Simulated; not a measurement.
# La_Hf (+1) in a 96-atom cell of HfO2 (P2_1/c), part 2 of 2

How does the lattice of HfO2 (P2_1/c) respond to La_Hf at charge +1, and which states lie at the filling edge? The model is a cell of 96 host atoms with 1 Hf taken out and 1 La put in.

Plane-wave PAW DFT, r2SCAN; relaxation and single points of a defect supercell at fixed charge in a uniform background.

So far: Set-up; Geometry, r2SCAN.

## Step 3: Levels and charges at this geometry

Level of this step: plane-wave PAW DFT, r2SCAN; single point of a charged defect supercell on the structure relaxed with r2SCAN; PAW set soft_1.

Defect states can disperse in a cell of this size, so the energy is taken again at a 2×2×2 shifted mesh, on the relaxed structure. This run also reports how far each state near the gap is spread, and the spin density at the nuclei.

The sampling is now a 2×2×2 shifted mesh.

File qp1_M2.point/input.yaml:

```yaml
crystal:
  checkpoint: "../qp1_M2.relax.run"
  host: checkpoint
total_charge: 1
basis:
  ecutwfc: 500
  xc_grid: 2
hamiltonian:
  xc: r2scan
  pseudopotentials: { kind: paw, paw: { folder: soft_1 } }
kpoints:
  mp_grid: { grid: [2, 2, 2], shift: [0.5, 0.5, 0.5] }
magnetization:
  spin_polarized: true
  initial_magnetization: 2
  spin_locking: { lock_magnetization: hard }
scf:
  occupations: { method: fermi_dirac, width: 0.01 }
  max_iter: 60
output:
  forces: true
  eigenvalues: true
  charged_corrections:
    epsilon: [[5.04, 0.0, 0.14], [0.0, 5.07, 0.0], [0.14, 0.0, 4.75]]
    static_epsilon: [[20.65, 0.0, 1.35], [0.0, 18.84, 0.0], [1.35, 0.0, 15.26]]
    defect_position: [0.638089, 0.520914, 0.604131]
  eigenstates: { localisation: true }
  populations: true
  efg: {}
checkpoint:
  read: "../qp1_M2.relax.run"
  write: "../qp1_M2.point.run"
  compress: false
  write_wavefunctions: false
  write_every: 100000
```

Launch:

```console
$ dft run input.yaml --threads 10 --pin off --max-ram 37683MiB --backend cuda --events-out ev --progress --plain --runs-dir out
```

Numbers of over 12 decimals in the logs are rounded to 6 here.

Log:

```text
[...]
crystal.checkpoint: the structure is that of <dir>, a `relax` run, at its step 12: its result, under r2scan at a charge of 1 e; 96 atoms read, 0 with a starting moment; crystal.structure_sha256 for this input is
La: projections on atomic orbitals take those of the free atom [Kr 4d10] 4f0 5s2 5p6 5d1 6s2, of charge +0.00 (hamiltonian.pseudopotentials.projection_atoms); the dataset's partial waves leave at most 1.9e-5 of an orbital's norm unspanned inside its sphere
La, Hf: output.efg is read without spin–orbit coupling, which moves field gradients at and beside such atoms by some per cent and up to a factor of two; PAW files take it under magnetization.noncollinear and magnetization.spin_orbit
[...]
GPU FFT provider: cuFFT
GPU libraries: cuBLAS 13.8.2, cuFFT 12.4.0, cuSOLVER 12.3.4
Crystal: 96 atoms, lattice volume = 1107.655 Å³
Basis set: ecut = 500 eV, 28081 PW (Γ), exchange–correlation on 150×160×160 points (8 copies of the dense FFT grid, shifted against one another)
Bands: 722, of which v1, the nominal top of the filled ones, is band 600 counted from 1 (599 counted from 0)
Symmetry: 1 space group operations
[...]
k-points: 4 of 8 (time reversal used)
[...]
Stability of the state it starts from, as read at its close in the collinear treatment: not read, because the mixer in use, unlike msr1, does not test its closes by its own steps (another_mixer); its run was given moments
Starting moments: Σ|m| = 2 μB on 96 of 96 sites; this step starts from the density that it was given
[...]
GPU buffer pool allocated for 480000 grid points (all kernels)
[...]
SCF iter   9: F=-530608.426239 eV  HF=-530608.426239 eV  |F-HF|=1.85e-8  |Δ(HF+E_count)|=   1.19e-7  Δρ=1.67e-6 (↑1.46e-6 ↓1.67e-6)  dr2=6.31e-8  dr2_τ=1.05e-9  dr2_m=8.76e-10  M=2.000 μB ∫|m|=2.442 μB  ethr=8.33e-12  ⟨swp⟩=3.8  Hψ=15651  notcnv=0
SCF 1 converged in 9 iterations: F = -530608.426239 eV  dr2 = 6.31e-8
[...]
some or all of what a close reads of its open shells is tried by no SCF: some or all of their fillings by name were not asked, since the model of its bands would take too long in so large a cell. [...]
this state was not tested for a lower state beside it, because the mixer in use, unlike msr1, does not test its closes by its own steps (another_mixer; see scf.mixing.algorithm and scf.lower_state_search)
SCF converged after 9 iterations
Magnetization: 2.0000 μB (601.0000 up, 599.0000 down)
Absolute magnetization: 2.4502 μB (∫|ρ↑−ρ↓|, with the PAW one-centre terms)
[...]
Per-site moments (μB) at R_I (Å): [(-0.000446486, 0.839014), (-0.00454878, 0.826972), (-0.000112264, 0.840815), [... 93 left out ...]
Free energy (F): -530608.426239 eV
[...]
Internal energy: -530608.425867 eV  (E = F + TS)
E sigma→0 (E₀):  -530608.426053 eV
Entropy (-TS):   -0.000372 eV (-0.004 meV/atom)
Fermi energy:    12.544931 (↑ 14.917544, ↓ 12.543670) eV
[...]
--- Forces (eV/Å), atoms counted from 1 ---
  atom   1  Hf     0.00940716    -0.00623870     0.00599796
  atom   2  Hf    -0.00980451    -0.01154716     0.00814391
  [... 19 atoms left out ...]
  atom  22  O      0.01332585    -0.00510342     0.00897954
  [... 30 atoms left out ...]
  atom  53  O     -0.00728522     0.00171652    -0.00527738
  [... 14 atoms left out ...]
  atom  68  O     -0.00089120     0.00190033     0.01292413
  [... 4 atoms left out ...]
  atom  73  Hf     0.00934301     0.00551077    -0.00397573
  [... 10 atoms left out ...]
  atom  84  O      0.00463382     0.00841024    -0.00255884
  [... 2 atoms left out ...]
  atom  87  Hf    -0.00168375    -0.00486160     0.01723260
  atom  88  La     0.00259694    -0.00255962     0.00877459
  [... 1 atom left out ...]
  atom  90  O     -0.00840631     0.00230881    -0.01080787
  atom  91  O      0.00184768    -0.00598520    -0.00392878
  [... 1 atom left out ...]
  atom  93  O     -0.00242050     0.00273206     0.00078245
  [... 3 atoms left out ...]
  max |Σ_I F_I| component: 2.29e-3 eV/Å
--- PAW observables at the nuclei: V_zz in 10²¹ V/m², potentials from the cell's mean, atoms counted from 1 ---
  [... 42 lines on atoms farther from the defect left out ...]
  atom  22  O  V_zz =   +10.684066   η = 0.3764   by run symmetry: allowed
            electrostatic potential = -629.489614 V   contact ρ = 2157.620395 e/Å³   contact ρ_s (e/Å³): all electrons +0.630007, valence +1.383242
  [... 60 lines on atoms farther from the defect left out ...]
  atom  53  O  V_zz =    -1.237312   η = 0.7181   by run symmetry: allowed
[...]
atom  68  O  V_zz =    -2.659849   η = 0.1768   by run symmetry: allowed
[...]
atom  73  Hf V_zz =   +15.869930   η = 0.0581   by run symmetry: allowed
[...]
atom  84  O  V_zz =    +1.973645   η = 0.5207   by run symmetry: allowed
[...]
atom  87  Hf V_zz =    +7.991887   η = 0.7722   by run symmetry: allowed
[...]
atom  88  La V_zz =   -19.486652   η = 0.8900   by run symmetry: allowed
[...]
atom  90  O  V_zz =    -2.514180   η = 0.4728   by run symmetry: allowed
[...]
atom  91  O  V_zz =    -1.336990   η = 0.1338   by run symmetry: allowed
[...]
atom  93  O  V_zz =    +1.493914   η = 0.8292   by run symmetry: allowed
[...]
F Makov-Payne    = n/a  (the rows are of the electrons' constant alone; dft place-levels tells what screens the charge)
[...]
--- Band table (eV; the first three rows and the last of 8) ---
[...]
[... further k-points left out ...]
--- Löwdin populations: 96 sites ---
  site symbol       q [e]    m [muB]
     0     Hf     24.4959    -0.0111
     1     Hf     24.5168    -0.0246
  [... 19 atoms left out ...]
    21      O      6.4966     0.4333
  [... 30 atoms left out ...]
    52      O      6.6603     0.0035
  [... 14 atoms left out ...]
    67      O      6.6320     0.0116
  [... 4 atoms left out ...]
    72     Hf     24.4887    -0.0024
  [... 10 atoms left out ...]
    83      O      6.6154     0.0253
  [... 2 atoms left out ...]
    86     Hf     24.4680    -0.0091
    87     La     10.2005     0.0257
  [... 1 atom left out ...]
    89      O      6.6678     0.0206
    90      O      6.6683     0.0254
  [... 1 atom left out ...]
    92      O      6.5888     0.0068
  [... 3 atoms left out ...]
  spilling = 0.002640 (of n_electrons = 1200.000000)
```

It took 28 s on 1 × NVIDIA H100 80GB HBM3 with 10 threads of AMD EPYC 7R13 (Zen 3), shared host; peak memory 5.4 GiB.

Under r2SCAN at a 2×2×2 shifted mesh the largest force component on this structure is 0.03 eV/Å.

States next to the filling edge at the first k-point, on the run's own zero (eigenstates.tsv). The participation number counts the atoms that a state is spread over, of 96; bands count from 0.

| spin | band | energy (eV) | occupation | participation | largest share on | share |
| --- | --- | --- | --- | --- | --- | --- |
| down | 593 | 12.189 | 1.00 | 35.7 | O95 | 0.07 |
| down | 594 | 12.219 | 1.00 | 44.1 | O33 | 0.04 |
| down | 595 | 12.250 | 1.00 | 46.2 | O93 | 0.06 |
| down | 596 | 12.322 | 1.00 | 24.4 | O93 | 0.14 |
| down | 597 | 12.380 | 1.00 | 22.6 | O71 | 0.13 |
| down | 598 | 12.467 | 1.00 | 18.1 | O84 | 0.09 |
| down | 599 | 12.600 | 0.00 | 19.6 | O71 | 0.10 |
| down | 600 | 13.267 | 0.00 | 3.6 | O5 | 0.37 |
| down | 601 | 17.419 | 0.00 | 60.2 | Hf28 | 0.04 |
| down | 602 | 17.499 | 0.00 | 56.3 | Hf74 | 0.04 |
| down | 603 | 17.642 | 0.00 | 57.5 | Hf4 | 0.04 |
| up | 595 | 12.129 | 1.00 | 44.6 | O72 | 0.05 |
| up | 596 | 12.209 | 1.00 | 52.7 | O47 | 0.05 |
| up | 597 | 12.269 | 1.00 | 25.1 | O93 | 0.12 |
| up | 598 | 12.295 | 1.00 | 23.6 | O84 | 0.12 |
| up | 599 | 12.351 | 1.00 | 32.9 | O36 | 0.05 |
| up | 600 | 12.462 | 1.00 | 18.6 | O84 | 0.09 |
| up | 601 | 17.418 | 0.00 | 60.4 | Hf28 | 0.04 |
| up | 602 | 17.496 | 0.00 | 56.4 | Hf74 | 0.04 |
| up | 603 | 17.638 | 0.00 | 57.3 | Hf4 | 0.04 |
| up | 604 | 17.742 | 0.00 | 56.3 | Hf3 | 0.04 |
| up | 605 | 17.780 | 0.00 | 58.9 | Hf51 | 0.04 |

Under r2SCAN at the first k-point of a 2×2×2 shifted mesh, the highest filled state is spin down, spread over 18 of 96 atoms, and the lowest empty one, 0.13 eV above it, is spin down, spread over 20 of 96 atoms.

Löwdin populations of the atoms near the centre, and their excess over far atoms of the same element, which can also hold differences between inequivalent host sites (the log counts sites from 0):

| atom | distance from the centre (Å) | electrons | excess |
| --- | --- | --- | --- |
| La88 | 0.22 | 10.201 | - |
| O93 | 2.23 | 6.589 | -0.101 |
| O91 | 2.24 | 6.668 | -0.022 |
| O84 | 2.33 | 6.615 | -0.075 |
| O90 | 2.36 | 6.668 | -0.022 |
| O68 | 2.39 | 6.632 | -0.058 |
| O53 | 2.41 | 6.660 | -0.030 |
| O22 | 2.50 | 6.497 | -0.194 |

The largest moments in the atoms' spheres: O5 0.41, O22 0.40, O71 0.11, O70 0.08, O59 0.08, O36 0.08 μB.

Isotropic hyperfine couplings from the contact spin densities (Fermi contact term with core polarisation, no dipolar part), the largest:

| atom | isotope | distance from the centre (Å) | contact spin density (e/Å³) | A (MHz) |
| --- | --- | --- | --- | --- |
| La88 | 139La | 0.22 | 1.66 | 78.1 |
| O5 | 17O | 4.58 | 0.786 | -35.3 |
| O22 | 17O | 2.50 | 0.630 | -28.3 |
| Hf2 | 177Hf | 3.46 | -0.704 | -9.5 |
| Hf15 | 177Hf | 4.05 | -0.645 | -8.7 |
| Hf40 | 177Hf | 5.07 | -0.489 | -6.6 |
| O71 | 17O | 4.30 | 0.130 | -5.8 |
| O59 | 17O | 5.20 | 0.101 | -4.5 |
| O70 | 17O | 3.62 | 0.0997 | -4.5 |
| O36 | 17O | 4.82 | 0.0863 | -3.9 |

From the caveats of place-levels on the r2SCAN run of this state at a 2×2×2 shifted mesh, each cut to its opening words:

- charge +1 (2 μB): it parts from the run at its places by a charge that spreads by about 3.5 Å along one vector (1.8 Å or more is wide), by its potential at epsilon [[5.04, 0, [...]
- charge +1 (2 μB): a band-filling correction moves a carrier to the host's band edge, which changes its energy by -0.035 eV
- charge +1 (2 μB): the far atoms show a dipole or second moment of the defect's charge, for which the correction takes or leaves out 0.088 eV: further moments aren't read, and [...]
- charge +1 (2 μB): its displacements don't fall off away from the defect: farther atoms stand 0.033 Å off the host's places
- charge +1 (2 μB): flagged: stability check not made

## Step 4: What came out

```yaml
charge: +1
total_moment: 2.00 μB, locked in the input
energy_gained_in_the_first_finished_relaxation_of_this_state_as_set_up: 5.17 eV, from the randomly displaced start
largest_displacement_from_the_ideal_sites: 0.52 Å
neighbours_of_la88: O 2.24, O 2.31, O 2.32, O 2.39, O 2.43, O 2.45, O 2.46 Å
move_of_la88_off_its_site: 0.22 Å
highest_filled_state_at_the_first_k_point: spin down, spread over 18 of 96 atoms
lowest_empty_state_at_the_first_k_point: 0.13 eV above it, spin down, spread over 20 of 96 atoms
largest_moment_in_an_atom_s_sphere: 0.41 μB on O5; 1 other comes within a tenth of that
```

**Reading.** At charge +1 the cell relaxes by 5.17 eV from its start (a figure that depends in part on that start) in its first finished relaxation; after the last one (r2SCAN) atoms stand up to 0.52 Å from the ideal sites; at the first k-point the highest filled state is spread over 18 of 96 atoms and the lowest empty one lies 0.13 eV above it. place-levels (r2SCAN) holds charge +1 at 2 μB (lowest) and 0 μB (0.23 eV over the lowest), and puts (+1/0) at -0.04 eV (with band filling) above the valence top, with a gap of 4.60 eV. The energy fell by 5.169 eV from the randomly displaced start; against the sites as typed, O22 ends farthest off, by 0.52 Å, once the mean shift is taken out. Against a neutral run at the same places, place-levels reads the difference in charge as wide (3.48 Å where it is widest against the cell, wide from 1.81 Å); the carrier so read can be that of either run. Under r2SCAN at a 2×2×2 shifted mesh, the place-levels run that reads this state adds a band-filling term of -0.04 eV, which it does where it finds carriers beyond a band edge of the host. What this leaves open: r2SCAN makes the gap too small and tends to spread out bound carriers; spin–orbit coupling, which can matter with heavy atoms, is left out.

[Logs are printed without paths, hosts, clocks, repeated set-up lines and the standing remarks that a program may print on its own settings, such as how far it seeks lower states.]

[Hosts, paths, dates, database ids (printed as entryN), source tags and the programs' standing remarks are cut or masked in the printed files.]

[A defect's name tells the site on which it was built; relaxed atoms can leave that site.]

[For some hosts the program warned that the k-mesh of the response run may be too coarse for force constants and the static dielectric constant; such warnings are not shown here.]
